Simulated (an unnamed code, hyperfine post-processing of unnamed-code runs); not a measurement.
# LiVNiO4: paramagnetic NMR shifts, part 2 of 2

Aim: the shifts that the unpaired electrons of Ni give to the NMR lines of 7Li, 17O and 51V in LiVNiO4 at 320 K.

DFT, PBEsol+U, plane-wave PAW, default files, collinear spin, scalar-relativistic.

So far. Step 2 (Saturated spin state): Spin density in the bc plane of the conventional cell at fractional x = 0.000, with atoms of Ni and V and O and Li within 0.2 Å of it.

## Step 3: Spin flips

Above the ordering point the moments are not free: their couplings set the Weiss constant, which scales every shift. Reversing one ion measures these couplings, and shows at once how much of each shift that ion sends.

File input.yaml:

```yaml
crystal:
  lattice:
    - [2.8305042066, -4.3187980186, 0.0]
    - [2.8305042066, 4.3187980186, 0.0]
    - [0.0, 0.0, 6.26506]
  atoms:
    - { symbol: Ni, position: [0.0, 0.0, 0.0], spin: -1.7 }
    - { symbol: Ni, position: [0.0, 0.0, 0.5], spin: 1.7 }
    - { symbol: V, position: [0.3523268951, 0.6476731049, 0.75] }
    - { symbol: V, position: [0.6476731049, 0.3523268951, 0.25] }
    - { symbol: O, position: [0.7239196963, 0.7696090441, 0.75] }
    - { symbol: O, position: [0.7696090441, 0.7239196963, 0.25] }
    - { symbol: O, position: [0.2303909559, 0.2760803037, 0.75] }
    - { symbol: O, position: [0.2760803037, 0.2303909559, 0.25] }
    - { symbol: O, position: [0.2376969382, 0.7623030618, 0.5325718888] }
    - { symbol: O, position: [0.2376969382, 0.7623030618, 0.9674281112] }
    - { symbol: O, position: [0.7623030618, 0.2376969382, 0.4674281112] }
    - { symbol: O, position: [0.7623030618, 0.2376969382, 0.0325718888] }
    - { symbol: Li, position: [0.3354237928, 0.6645762072, 0.25] }
    - { symbol: Li, position: [0.6645762072, 0.3354237928, 0.75] }
magnetization:
  spin_polarized: true
kpoints:
  mp_grid: { grid: [5, 5, 4] }
scf:
  lower_state_search: "off"
  occupations: { method: fermi_dirac, width: 0.02 }
hamiltonian:
  xc: pbesol
  hubbard: [{ species: Ni, l: d, u_eff: 5 }]
output:
  efg:
    contact_densities: true
    quadrupole_moments_barn: { Ni: 0.162, V: -0.052, O: -0.02558, Li: -0.0401 }
  forces: false
```

Started as:

```sh
$ dft run input.yaml --threads 4 --pin off --max-ram 8192MiB --backend cpu --events-out ev --progress --plain --runs-dir out
```

The log of the run:

```text
[a pick of lines, long numbers rounded; other set-up, energy and force rows are left out]
[...]
atom   1  Ni V_zz =    -1.656086   η = 0.0120   by run symmetry: allowed   C_q = -6.4871 MHz
[...]
atom   2  Ni V_zz =    -1.656121   η = 0.0120   by run symmetry: allowed   C_q = -6.4873 MHz
[...]
atom   3  V  V_zz =    -1.265642   η = 0.0187   by run symmetry: allowed   C_q = +1.5914 MHz
[...]
atom   4  V  V_zz =    -1.265642   η = 0.0187   by run symmetry: allowed   C_q = +1.5914 MHz
[...]
atom   5  O  V_zz =    +2.423812   η = 0.9672   by run symmetry: allowed   C_q = -1.4992 MHz
[...]
atom   6  O  V_zz =    +2.423812   η = 0.9672   by run symmetry: allowed   C_q = -1.4992 MHz
[...]
atom   7  O  V_zz =    +2.423812   η = 0.9672   by run symmetry: allowed   C_q = -1.4992 MHz
[...]
atom   8  O  V_zz =    +2.423812   η = 0.9672   by run symmetry: allowed   C_q = -1.4992 MHz
[...]
atom   9  O  V_zz =    +2.590780   η = 0.1618   by run symmetry: allowed   C_q = -1.6025 MHz
[...]
atom  10  O  V_zz =    +2.590839   η = 0.1619   by run symmetry: allowed   C_q = -1.6025 MHz
[...]
atom  11  O  V_zz =    +2.590780   η = 0.1618   by run symmetry: allowed   C_q = -1.6025 MHz
[...]
atom  12  O  V_zz =    +2.590839   η = 0.1619   by run symmetry: allowed   C_q = -1.6025 MHz
[...]
atom  13  Li V_zz =    -0.142011   η = 0.2767   by run symmetry: allowed   C_q = +0.1377 MHz
[...]
atom  14  Li V_zz =    -0.142011   η = 0.2767   by run symmetry: allowed   C_q = +0.1377 MHz
[...]
Occupation matrices written to <dir>
```

It took 23 s on 4 threads of Arm Neoverse V2, shared host; peak memory 1.1 GiB; 91 s of CPU time.

The parallel state has -22277.3364 eV at zero smearing. Each flip reverses one ion with all its periodic images. It gives an energy and, by half the change of the contact field, the share of that set of ions in each shift at 320 K (ppm; atoms of one site can get unlike shares):

```csv
atom reversed,energy (eV),change (meV),Li,O(1),O(2),V
Ni1,-22277.3433,-6.9,6.3,7570,37 / 8450,2050
```

In mean-field theory Θ = ΔE (S + 1) / (6 S k_B): Θ = -27 K. Couplings between an ion and its own images are missing, but in this cell they lie beyond the nearest magnetic neighbours. Θ = 0 is used for the shifts.

## Step 4: Cost against result

Spin transfer to the ligands hangs on how far the functional delocalises the open shell, so other levels show how much the fields depend on it.

Contact fields (T) with all moments parallel; times on 4 threads of Arm Neoverse V2, shared host. PBE0 ran on a 4×4×3 mesh, against 5×5×4 for the first row. Each level takes the cutoff that its files ask for.

```csv
level,moment (μB),time,Li,O(1),O(2),V
PBEsol +U Ni 5 eV,4.00,22 s,0.00453,5.41,3.03,1.46
r2SCAN +U Ni 1 eV,4.00,36 s,-0.00854,6.33,3.57,1.45
PBEsol +U Ni 6.2 eV,4.00,24 s,0.00375,5.06,2.85,1.27
PBE0,4.00,1.9 min,-5.8e-4,6.13,3.46,1.30
```

## Step 5: Shifts at temperature

The shift is δ = B · g μB (S + 1) / (3 k_B (T − Θ)) with g = 2; at 320 K and Θ = 0 K one tesla gives 2799 ppm. The anisotropy is a sum over point dipoles on the Ni ions, scaled alike; on atoms bound to Ni, spin in their own p shell adds an anisotropy that this leaves out.

```csv
site,nucleus,δ_iso (ppm),with the calculated Θ,reduced anisotropy (ppm),asymmetry
Li,7Li,13,12,-198,0.21
O(1),17O,15100,14000,-1020,0.20
O(2),17O,8480,7830,1130,0.02
V,51V,4100,3780,-203,0.56
```

The reduced anisotropy is δ_zz − δ_iso, with zz the principal value farthest from δ_iso. The Weiss constant adds its own doubt: exchange couplings from semilocal functionals with a U can miss even their sign, and a Θ lower by 100 K would lower every shift by 24 %.

7Li MAS at 7.05 T (116.7 MHz), 20 kHz, 320 K; contact and dipolar shift alone, no orbital or quadrupolar part; lines under 1.5 % of the strongest are left out. Lines of the NMR spectrum (strongest = 100):

```csv
position (ppm),label,intensity
-330.2,Li -2,2.2
-158.8,Li -1,8.1
12.7,Li centre,100
184.1,Li +1,11
```

## Step 6: Outcome

| Quantity | Value |
| --- | --- |
| spin of Ni | 1.00 |
| Weiss constant, mean field (rough, not used) | -27 K |
| 7Li contact shift at 320 K, Θ = 0 K | 13 ppm |
| 17O contact shift at 320 K, Θ = 0 K | 15100, 8480 ppm |
| 51V contact shift at 320 K, Θ = 0 K | 4100 ppm |

In words: At 320 K the Ni moments shift 7Li on Li by 13 ppm, 17O on O(1) by 15100 ppm, 17O on O(2) by 8480 ppm and 51V on V by 4100 ppm, scaled with a pure Curie law. No measured Weiss constant is at hand, and the one from single flips is too rough to scale with, so the shifts are given for a pure Curie law; each 30 K of Θ would move them by about 9 %. The calculated Θ of -27 K would multiply them by 0.92. Over the levels shown that keep the moment, the field at Li runs from -0.00854 T (r2SCAN +U Ni 1 eV) to 0.00453 T (PBEsol +U Ni 5 eV); among the sites in the table it changes sign at Li. On Li the levels differ even in sign, so neither size nor sign of that shift is settled. 2 further runs of this session (trial settings, or flips that did not finish) are not shown. All this holds only well above the ordering temperature and the strongest exchange, neither of which is computed. The orbital (chemical) shift and the pseudocontact shift from g anisotropy are not included. g = 2 is used; Ni²⁺ has g near 2.2, which would raise the shifts by about a tenth. For anions bound to the magnetic ion the point-dipole anisotropy lacks the spin in their own p orbitals, and their lines are broad and relax fast. The dipole sum is for a spherical crystallite; bulk susceptibility, which broadens real lines, and quadrupolar couplings are left out.

[Logs are printed without paths, hosts, clocks, repeated set-up lines and the standing remarks that a program may print on its own settings, such as how far it seeks lower states.]

[Hosts, paths, dates, database ids (printed as entryN), source tags and the programs' standing remarks are cut or masked in the printed files.]
